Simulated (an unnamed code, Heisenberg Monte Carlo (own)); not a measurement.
**Two sublattices by hand: the ordering temperature of FeNi (Tetrataenite)**

Given the couplings of FeNi (Tetrataenite), at what temperature do the two kinds of site order in mean field, and which carries the larger order?

Program: the unnamed code. Level of theory: LDA; plane-wave spin-polarised DFT, collinear, default PAW files, exchange couplings from one run's states. Results are calculated unless marked as measured.

In doubt: couplings from runs with rigid moments are approximate, which bears on exchange couplings and what follows from them.

## (1) Starting point

It takes space group P4/mmm (No. 123, tetragonal). The conventional cell has a = 2.533 Å, b = 2.533 Å, c = 3.582 Å, α = 90.00°, β = 90.00°, γ = 90.00°. Nearest to Fe lie 8 Ni at 2.53 Å and 4 Fe at 2.53 Å. Nearest to Ni lie 8 Fe at 2.53 Å and 4 Ni at 2.53 Å. Farther neighbours are not listed.

## (2) Given

File input.yaml:

```yaml
crystal:
  lattice:
    - [2.533, 0.0, 0.0]
    - [0.0, 2.533, 0.0]
    - [0.0, 0.0, 3.582]
  atoms:
    - { symbol: Fe, position: [0.0, 0.0, 0.0], spin: 2.6 }
    - { symbol: Ni, position: [0.5, 0.5, 0.5], spin: 0.7 }
magnetization:
  spin_polarized: true
kpoints:
  mp_grid: { grid: [16, 16, 12] }
  band_path:
    path:
      - [0.0, 0.0, 0.0]
      - [0.0, 0.5, 0.0]
      - [0.5, 0.5, 0.0]
      - [0.0, 0.0, 0.0]
      - [0.0, 0.0, 0.5]
      - [0.0, 0.5, 0.5]
      - [0.5, 0.5, 0.5]
    npoints: 11
hamiltonian:
  xc: lda
scf:
  occupations: { method: fermi_dirac, width: 0.1 }
  lower_state_search: "off"
output:
  write_bands: true
  eigenstates:
    nscf_kmesh: { grid: [16, 16, 12] }
    top_band: c34
    exchange_couplings: { magnetic: [{ species: Fe }, { species: Ni }] }
checkpoint:
  read: ground.run
```

Run with:

```bash
dft run input.yaml --threads 4 --pin off --max-ram 8192MiB --backend cpu --events-out ev --progress --plain --runs-dir out
```

Numbers of over 12 decimals in the logs are rounded to 6 here.

The program printed:

```text
[...]
k-point 0 ↑: bands = [... 13 lower, 14.9056, 15.9097, 16.0155, 16.7711, 16.9771, 16.9771, 19.6269, 26.4244, ... 2 higher]
  k-point 1 ↑: bands = [... 13 lower, 14.9072, 15.8781, 16.0279, 16.7578, 16.9280, 16.9280, 19.1741, 27.0195, ... 2 higher]
  k-point 2 ↑: bands = [... 13 lower, 14.9870, 15.7870, 16.0644, 16.7189, 16.7880, 16.7880, 18.1527, 28.4747, ... 2 higher]
  k-point 314 ↓: bands = [... 13 lower, 15.8528, 16.5668, 17.6201, 18.4311, 19.7741, 25.5523, 25.5523, 25.6489, ... 2 higher]
[key lines of the parts left out:]
SCF converged after 2 iterations
Magnetization: 3.2115 μB (18.6057 up, 15.3943 down)
Free energy (F): -10193.265656 eV
Fermi energy:    17.360188 eV
```

Elapsed: 18 min, on 4 threads of Arm Neoverse V1, shared host; peak memory 1.6 GiB.

This run about the ferromagnetic state, at constrained moments, gave the couplings below, with E = −Σ J_ij e_i·e_j over ordered pairs of unit vectors. The magnetic atoms fall into two kinds: Fe(A) (Fe1) and Ni(B) (Ni2). For one atom of each kind the table lists the shells whose term z × |J| reaches 5 % of the larger total from either end (a cut chosen so that the result stays within 4 % of the full sum); s is +1 for parallel and −1 for opposed moments in this state.

| from | to | distance (Å) | z | s | J (meV) | z s J (meV) |
| --- | --- | --- | --- | --- | --- | --- |
| Fe(A) | Fe(A) | 2.53 | 4 | +1 | 9.43 | 37.7 |
| Fe(A) | Fe(A) | 3.58 | 4 | +1 | 8.39 | 33.6 |
| Fe(A) | Fe(A) | 4.39 | 8 | +1 | 1.14 | 9.12 |
| Fe(A) | Fe(A) | 5.07 | 8 | +1 | -3.6 | -28.8 |
| Fe(A) | Fe(A) | 5.07 | 4 | +1 | -5.99 | -24.0 |
| Fe(A) | Fe(A) | 5.66 | 8 | +1 | -1.2 | -9.6 |
| Fe(A) | Fe(A) | 7.60 | 4 | +1 | 3.05 | 12.2 |
| Fe(A) | Ni(B) | 2.53 | 8 | +1 | 12.3 | 98.4 |
| Fe(A) | Ni(B) | 4.39 | 16 | +1 | 1.11 | 17.8 |
| Ni(B) | Fe(A) | 2.53 | 8 | +1 | 12.3 | 98.4 |
| Ni(B) | Fe(A) | 4.39 | 16 | +1 | 1.11 | 17.8 |
| Ni(B) | Ni(B) | 2.53 | 4 | +1 | 2.66 | 10.6 |

## (3) The molecular fields

Let m_A and m_B be the thermal means along each atom's own direction. Each pair counts twice, so an atom of kind a feels h_a = 2 Σ_b M_ab m_b, with M_ab the sum of z s J from a to the atoms of kind b. For classical unit spins m_a ≈ h_a/(3 k_BT) near the transition, so order sets in where k_BT = (2/3) λ, with λ the largest eigenvalue of M.

| M (meV) | to Fe(A) | to Ni(B) |
| --- | --- | --- |
| from Fe(A) | 30.24 | 116.2 |
| from Ni(B) | 116.2 | 10.64 |

λ = (M_AA + M_BB)/2 + √[((M_AA − M_BB)/2)² + M_AB M_BA] = 20.44 + √[(9.800)² + 13493] = 137 meV, so T = 2 × 137.0 / (3 × 0.08617) = 1060 K. The program, with all shells, gives 1072 K.

## (4) What came out

```json
{
 "largest eigenvalue of M": "137 meV",
 "mean-field temperature by hand": "1060 K",
 "mean-field temperature of the program": "1072 K"
}
```

**Reading.** The 2 × 2 matrix gives a mean-field temperature of 1060 K, 1.1 % from the program's value. The eigenvector has m_B/m_A = 0.92: just below the transition both kinds order alike. With fluctuations the other estimates are 794 K by Tyablikov, 804 K by Monte Carlo (own code), smoothed heat-capacity peak and 914 K by its susceptibility peak.

What this leaves open: On simple test lattices, Monte Carlo cells of this size put the heat-capacity peak about 5 % under the transition. Couplings at another state differ pair by pair by 45 % of their summed size (both at rigid moments); this tests the other formula, not the couplings tabled. In sibling runs with other settings (the kind of rotation, doping and strain; 9 of 9 at rigid moments) the mean-field temperature, where this order stays the lowest by its couplings, runs from 734 to 1023 K; it is not, or not firmly, in 1 (-0.8 electrons a cell). This exercise is set only for crystals whose listed pairs give the program's mean-field value within 4 %, so that agreement is no test of the method. Temperatures are for classical spins of fixed length. Moments collapsed or turned in other starts, so a Heisenberg model is a rough guide here. The cell is a database entry; whether it is the phase that this substance takes at low temperature was not checked, so the results belong to this structure alone. The program's own search for lower states was off in the run that this rests on.

[Logs and program files are shortened in this print: banners, set-up blocks, solver, clock and traceback lines can be left out without a mark of their own.]

[Logs are printed without paths, hosts, clocks, repeated set-up lines and the standing remarks that a program may print on its own settings, such as how far it seeks lower states.]

[Hosts, paths, dates, database ids (printed as entryN), source tags and the programs' standing remarks are cut or masked in the printed files.]

[Where a cell is said to come from a database of computed structures, the database is the Materials Project.]
